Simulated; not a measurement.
# MgO (Fm-3m): Li_i (void), q = 0, part 2 of 2

How does the lattice of MgO (Fm-3m) respond to Li_i (void) at charge 0, and which states lie at the filling edge? The model is a cell of 54 host atoms with 1 Li put in.

Plane-wave PAW DFT, r2SCAN; relaxation and single points of a defect supercell.

So far: The starting structure; Relaxing the atoms, r2SCAN.

## (3) Single point on the relaxed structure

Level of this step: plane-wave PAW DFT, r2SCAN; single point of a neutral defect supercell on the structure relaxed with r2SCAN; PAW set soft_1.

Defect states can disperse in a cell of this size, so the energy is taken again at a 2×2×2 shifted mesh, on the relaxed structure. This run also reports how far each state near the gap is spread, and the spin density at the nuclei.

The sampling is now a 2×2×2 shifted mesh.

q0_M1.point/input.yaml reads:

```yaml
crystal:
  checkpoint: "../q0_M1.relax.run"
  host: checkpoint
basis:
  ecutwfc: 500
  xc_grid: 2
hamiltonian:
  xc: r2scan
  pseudopotentials: { kind: paw, paw: { folder: soft_1 } }
kpoints:
  mp_grid: { grid: [2, 2, 2], shift: [0.5, 0.5, 0.5] }
magnetization:
  spin_polarized: true
  initial_magnetization: 1
  spin_locking: { lock_magnetization: hard }
scf:
  occupations: { method: fermi_dirac, width: 0.01 }
  max_iter: 100
output:
  forces: true
  eigenvalues: true
  charged_corrections:
    epsilon: 3.24
    static_epsilon: 10.37
    defect_position: [0.25, 0.25, 0.916667]
  eigenstates: { localisation: true }
  populations: true
  efg: {}
  band_densities: [{ bands: [v1, v1] }, { bands: [c1, c1] }]
  write_density: true
  write_potential: true
  volumetric_format: npy
checkpoint:
  read: "../q0_M1.relax.run"
  write: "../q0_M1.point.run"
  compress: false
  write_wavefunctions: false
  write_every: 100000
```

Started as:

```
$ dft run input.yaml --threads 4 --pin off --max-ram 7536MiB --backend cpu --events-out ev --progress --plain --runs-dir out
```

Numbers of over 12 decimals in the logs are rounded to 6 here.

Log:

```text
[...]
crystal.checkpoint: the structure is that of <dir>, a `relax` run, at its step 8: its result, under r2scan at a charge of 0 e; 55 atoms read, 0 with a starting moment; crystal.structure_sha256 for this input is
[...]
Crystal: 55 atoms, lattice volume = 502.776 Å³
Basis set: ecut = 500 eV, 12675 PW (Γ), exchange–correlation on 144×144×144 points (8 copies of the dense FFT grid, shifted against one another)
Bands: 273, of which v1, the nominal top of the filled ones, is band 218 counted from 1 (217 counted from 0)
Symmetry: 1 space group operations
[...]
k-points: 4 of 8 (time reversal used)
[...]
Stability of the state it starts from, as read at its close in the collinear treatment: not read, because the mixer in use, unlike msr1, does not test its closes by its own steps (another_mixer); its run was given moments
Starting moments: Σ|m| = 1 μB on 55 of 55 sites; this step starts from the density that it was given
[...]
SCF iter   8: F=-67653.691947 eV  HF=-67653.691947 eV  |F-HF|=4.60e-9  |Δ(HF+E_count)|=   3.50e-7  Δρ=1.46e-6 (↑1.39e-6 ↓1.46e-6)  dr2=2.35e-8  dr2_τ=5.58e-10  dr2_m=4.09e-10  M=1.000 μB ∫|m|=1.014 μB  ethr=2.30e-11  ⟨swp⟩=8.9  Hψ=13021  notcnv=0
SCF 1 converged in 8 iterations: F = -67653.691947 eV  dr2 = 2.35e-8
[...]
this state was not tested for a lower state beside it, because the mixer in use, unlike msr1, does not test its closes by its own steps (another_mixer; see scf.mixing.algorithm and scf.lower_state_search)
SCF converged after 8 iterations
Magnetization: 1.0000 μB (218.0000 up, 217.0000 down)
Absolute magnetization: 1.0144 μB (∫|ρ↑−ρ↓|, with the PAW one-centre terms)
[...]
Per-site moments (μB) at R_I (Å): [(0.00547395, 0.864795), (0.011867, 0.732237), (0.00533815, 0.864800), [... 52 left out ...]
Free energy (F): -67653.691947 eV
[...]
Internal energy: -67653.691947 eV  (E = F + TS)
E sigma→0 (E₀):  -67653.691947 eV
Fermi energy:    14.341242 (↑ 15.082924, ↓ 10.828508) eV
[...]
--- Forces (eV/Å), atoms counted from 1 ---
  atom   1  Mg    -0.00208113    -0.00036112     0.01619175
  atom   2  O      0.01911768     0.02005041     0.00346692
  [... 3 atoms left out ...]
  atom   6  O     -0.01887849    -0.01800612    -0.01550027
  atom   7  Mg    -0.00724740     0.00476253     0.00357114
  [... 4 atoms left out ...]
  atom  12  O      0.01497353     0.00319374     0.01896221
  atom  13  Mg    -0.01719827     0.00297749     0.00416027
  [... 5 atoms left out ...]
  atom  19  Mg     0.00206627    -0.00569895     0.00252924
  [... 4 atoms left out ...]
  atom  24  O      0.00271157     0.01555958     0.01871828
  atom  25  Mg    -0.01593844    -0.01275703    -0.01462280
  [... 3 atoms left out ...]
  atom  29  Mg     0.00219069     0.00387032    -0.00518018
  [... 25 atoms left out ...]
  atom  55  Li    -0.01491671    -0.01710533    -0.01078749
  max |Σ_I F_I| component: 4.44e-2 eV/Å
--- PAW observables at the nuclei: V_zz in 10²¹ V/m², potentials from the cell's mean, atoms counted from 1 ---
  [... 2 lines on atoms farther from the defect left out ...]
  atom   2  O  V_zz =    -0.335763   η = 0.3167   by run symmetry: allowed
            electrostatic potential = -624.281740 V   contact ρ = 2154.213297 e/Å³   contact ρ_s (e/Å³): all electrons +0.958854, valence +0.928818
  [... 6 lines on atoms farther from the defect left out ...]
  atom   6  O  V_zz =    -0.208146   η = 0.0116   by run symmetry: allowed
[...]
atom   7  Mg V_zz =    +1.070162   η = 0.0259   by run symmetry: allowed
[...]
atom  12  O  V_zz =    -0.333355   η = 0.3256   by run symmetry: allowed
[...]
atom  13  Mg V_zz =    +0.124719   η = 0.0456   by run symmetry: allowed
[...]
atom  19  Mg V_zz =    +1.068866   η = 0.0277   by run symmetry: allowed
[...]
atom  24  O  V_zz =    -0.331189   η = 0.3205   by run symmetry: allowed
[...]
atom  25  Mg V_zz =    +1.133007   η = 0.0029   by run symmetry: allowed
[...]
atom  29  Mg V_zz =    +1.065526   η = 0.0273   by run symmetry: allowed
[...]
atom  55  Li V_zz =    +0.012737   η = 0.1369   by run symmetry: allowed
[...]
--- Band table (eV; the first three rows and the last of 8) ---
[...]
[... further k-points left out ...]
--- Löwdin populations: 55 sites ---
  site symbol       q [e]    m [muB]
     0     Mg      8.4551     0.0213
     1      O      7.4168     0.0158
  [... 3 atoms left out ...]
     5      O      7.4170     0.0166
     6     Mg      8.4583     0.0219
  [... 4 atoms left out ...]
    11      O      7.4167     0.0159
    12     Mg      8.4549     0.0211
  [... 5 atoms left out ...]
    18     Mg      8.4583     0.0219
  [... 4 atoms left out ...]
    23      O      7.4168     0.0159
    24     Mg      8.4579     0.0215
  [... 3 atoms left out ...]
    28     Mg      8.4583     0.0220
  [... 25 atoms left out ...]
    54     Li      2.2904     0.0260
  spilling = 0.008723 (of n_electrons = 435.000000)
--- Band densities, each state counted as filled ---
  window                                       electrons  max residual (eV)  cut levels
  bands: [v1, v1]                    1.000000 + 1.000000             3.3e-5           0
  bands: [c1, c1]                    1.000000 + 1.000000             4.3e-5           0
```

The job ended after 2 min (4 threads of Arm Neoverse V2, shared host; peak memory 3.9 GiB).

The column dr2 measures how far the density is from self-consistency, as an energy; F and HF (Harris–Foulkes) agree once it is small.

Under r2SCAN at a 2×2×2 shifted mesh the largest force component on this structure is 0.03 eV/Å.

States next to the filling edge at the first k-point, on the run's own zero (eigenstates.tsv). The participation number counts the atoms that a state is spread over, of 55; bands count from 0.

```tsv
spin	band	energy (eV)	occupation	participation	largest share on	share
down	211	7.257	1.00	23.2	O16	0.09
down	212	7.337	1.00	24.1	O52	0.10
down	213	7.431	1.00	29.0	O50	0.05
down	214	7.431	1.00	28.9	O26	0.05
down	215	7.727	1.00	28.5	O50	0.06
down	216	7.727	1.00	28.5	O46	0.06
down	217	13.923	0.00	54.4	O26	0.02
down	218	15.825	0.00	53.9	O6	0.02
down	219	16.528	0.00	49.2	O12	0.04
down	220	16.528	0.00	49.3	O2	0.05
down	221	16.538	0.00	48.1	O6	0.06
up	212	7.310	1.00	23.7	O52	0.10
up	213	7.401	1.00	28.9	O50	0.05
up	214	7.401	1.00	28.9	O34	0.05
up	215	7.696	1.00	28.4	O50	0.06
up	216	7.696	1.00	28.4	O46	0.06
up	217	13.836	1.00	54.4	O26	0.02
up	218	15.743	0.00	53.8	O6	0.02
up	219	16.440	0.00	49.0	O12	0.04
up	220	16.440	0.00	49.0	O2	0.05
up	221	16.451	0.00	48.0	O6	0.06
up	222	16.577	0.00	51.0	O26	0.04
```

Löwdin populations of the atoms near the centre, and their excess over far atoms of the same element, which can also hold differences between inequivalent host sites (the log counts sites from 0):

```tsv
atom	distance from the centre (Å)	electrons	excess
Li55	0.01	2.290	-
O12	1.77	7.417	-0.016
O2	1.78	7.417	-0.016
O6	1.78	7.417	-0.016
O24	1.78	7.417	-0.016
Mg7	2.04	8.458	0.004
Mg25	2.05	8.458	0.004
Mg29	2.05	8.458	0.004
```

The atoms' spheres hold 0.46 of the 1 μB, none over 0.02 μB.

Contact couplings A = (2/3) μ0 ge μB gN μN ρs / (2S h), for each element's most abundant magnetic isotope:

```tsv
atom	isotope	distance from the centre (Å)	contact spin density (e/Å³)	A (MHz)
O6	17O	1.78	0.997	-89.5
O12	17O	1.77	0.961	-86.3
O24	17O	1.78	0.961	-86.3
O2	17O	1.78	0.959	-86.1
O26	17O	5.46	0.918	-82.5
O30	17O	3.50	0.910	-81.8
O8	17O	3.50	0.910	-81.7
O20	17O	3.51	0.910	-81.7
O48	17O	3.50	0.897	-80.6
O36	17O	3.52	0.897	-80.5
```

Spin density in the ac plane at fractional y = 0.250, through the centre, with atoms of Li within 0.45 Å of it.

Ten even steps from '_' (-0.16 × 1e-3 e/Å³) to '@' (4.00 × 1e-3 e/Å³), each cell a mean:
```
******++::....::==++++##%%%%####++==--==**########
++------::::++::..::--==**@@@@%%**--::::==##@@@@%%
==..________::::..______::++%%@@**::____..--##@@%%
==__..--____..::..____--....++%%**--__----..--##%%
++....**==__::====::__==++..::****==__::##::..==##
++--__..::__::++**++::..::..__--++==::__::..__::==
--==--..__..--++****++--..__..--------::______::--
----==++====++**++++++**++========----====------==
==--==**%%%%%%##++----**##%%####**==--==++******++
--::::==**@@@@%%++::..::++%%@@%%**--::::==**####**
--______::**@@%%++..____..++%%%%**::______--++##**
--__..--..::**##++..__==::..++##**::__::::__--++**
==....**==__--**++::__++**..::++**--__::##::__--++
==::__..::__..--==--....::..__--====::__::..__::==
------..____..--------..____..::------::______::--
----==++==--====------==------==------====----====
==--==**######**++----++******++==----==**######**
==::::==##@@@@%%++--::::==**##**++--::::==##@@@@##
==..____::##@@%%++..____..==**##++::____..==##@@%%
==__..--__--##%%**..__--::..==**++::__::--..--##%%
**::..++--__==##**::__++**....++++--__::##::__==##
**==....::__::++**--____--..__--==--::__::::__..==
++**==..____..==++==--..____..--------::______..--
++****==..__..==++++++++==--======----======--====
```
Columns run along a (8.9 Å), rows up along c (8.9 Å). Atoms in or near the plane, at fractional coordinates: Li at (0.25, 0.92).

Electrostatic potential energy in the ac plane at fractional y = 0.250, through the centre, with atoms of Li within 0.45 Å of it. With pseudopotentials it is smooth inside the atoms' cores, unlike the true potential.

Values in eV, 13 rows by 16 columns, each cell a mean:
```
  5   5   3 -14 -12   3   4   6  10  11   7  -1   3   9  11   9
 11   8   5  -2 -15  -1   8   6  11  11  11  11   6   9  11  11
  7   7  -5   5   6   5   8  -4   3   9   5   8   2  -2   9   6
-15   0   9  10   7  -3   1   9  10   8  -9 -11   5  10   9  -2
 -7  -5   8  11   9  -2 -10   4  10  10   3  -9   0   9  11   7
 10   8   9  11  11  10   6   7  10  11  11   9   8  10  12  11
 10   6  -3   9   9   9   9  -3   5   9   8  10   1   1  10   8
 -8   5   6   8   4  -9   1   6   7   7  -6  -4   7   6   9  -1
-14  -7   8  11   7  -9 -13   5  11  10  -3 -15   0  10  11   3
  7   6   9  11  11   8   5   8  11  12  10   6   6  10  11  11
 11   7   3  11  10  10   9   1   9  11  10  11   2   5  10  10
  3   8  -2   6   7  -1   3   2   4   8   0   3   5   1   7   0
-11   3   7   6   6  -5 -11   4  10   8  -8 -17   2  10   9  -3
```
Columns run along a (8.9 Å; values clipped at the 3rd and 97th percentile), rows up along c (8.9 Å). Atoms in or near the plane, at fractional coordinates: Li at (0.25, 0.92).

Valence density in the ac plane at fractional y = 0.250, through the centre, with atoms of Li within 0.45 Å of it. It is the smooth field of the valence electrons, not physical close to the nuclei.

Ten steps, logarithmic in the rise over the least value, from '0' (0.1 e/Å³) to '9' (7.4 e/Å³), each cell a mean:
```
2211277312210000134200000
1232289832321000022220000
2344358843443200124442100
1356534433565410024664200
1356653113566531124565421
2235653212355532223455422
6423433222234432454234324
6631121135311211465212212
2421000024410000133200000
1232100012321000022210000
2344310013443200124442100
2456531013565420124664200
1356642112466531124565421
3245653232356542223455422
6423443355234432564234324
6631221256411221465212212
2321000023310000133200000
1222100012321000023220000
1344310013443200124442100
2356531013565420124664210
1356642112466531124665421
2245653223355542223455433
4223443235334432564234334
4311232124321221465212213
```
Columns run along a (8.9 Å), rows up along c (8.9 Å). Atoms in or near the plane, at fractional coordinates: Li at (0.25, 0.92).

From the caveats of place-levels on the r2SCAN run of this state at a 2×2×2 shifted mesh, each cut to its opening words:

- charge 0 (1 μB): a band-filling correction moves a carrier to the host's band edge, which changes its energy by -0.788 eV
- charge 0 (1 μB): its alignment with the host at atomic sites is doubtful: the mean over the far sites moves by -0.0839 eV from their farther parts to their nearer, more than [...]
- charge 0 (1 μB): its moments are held at its close (magnetization.spin_locking), by a field of 0.418 eV a Bohr magneton, and its energy and levels are of the state that this [...]
- charge 0 (1 μB): flagged: stability check not made

## (4) What came out

* charge: 0
* total moment: 1.00 μB, locked in the input
* energy gained in the first finished relaxation of this state as set up: 3.76 eV, from the start as set up
* largest displacement from the places given at the start: 0.23 Å
* neighbours of Li55: O 1.78, O 1.78, O 1.78, O 1.78, Mg 2.05, Mg 2.05, Mg 2.05, Mg 2.05 Å
* states at the filling edge: highest filled above lowest empty

In words: At charge 0 the cell relaxes by 3.76 eV from its start (a figure that depends in part on that start) in its first finished relaxation; after the last one (r2SCAN) atoms stand up to 0.23 Å from the places given at the start. place-levels (r2SCAN) holds charge 0 at 1 μB, and puts (+1/0) at 5.72 eV (with band filling) above the valence top, with a gap of 5.68 eV. The energy fell by 3.758 eV from the randomly displaced start; against the sites as typed, Mg25 ends farthest off, by 0.23 Å, once the mean shift is taken out. Under r2SCAN at a 2×2×2 shifted mesh, the highest filled level lies above the lowest empty one, over k-points or spin channels, under a smearing of 0.01 eV. Under r2SCAN at a 2×2×2 shifted mesh, the place-levels run that reads this state adds a band-filling term of -0.79 eV, which it does where it finds carriers beyond a band edge of the host. Under r2SCAN the spin or a carrier reads as spread out; as far as it is, those hyperfine couplings shrink as the cell grows and aren't those of a centre alone. Limits: the images are only 8.9 Å apart; r2SCAN makes the gap too small and tends to spread out bound carriers.

[Logs are printed without paths, hosts, clocks, repeated set-up lines and the standing remarks that a program may print on its own settings, such as how far it seeks lower states.]

[Hosts, paths, dates, database ids (printed as entryN), source tags and the programs' standing remarks are cut or masked in the printed files.]

[A defect's name tells the site on which it was built; relaxed atoms can leave that site.]

[For some hosts the program warned that the k-mesh of the response run may be too coarse for force constants and the static dielectric constant; such warnings are not shown here.]
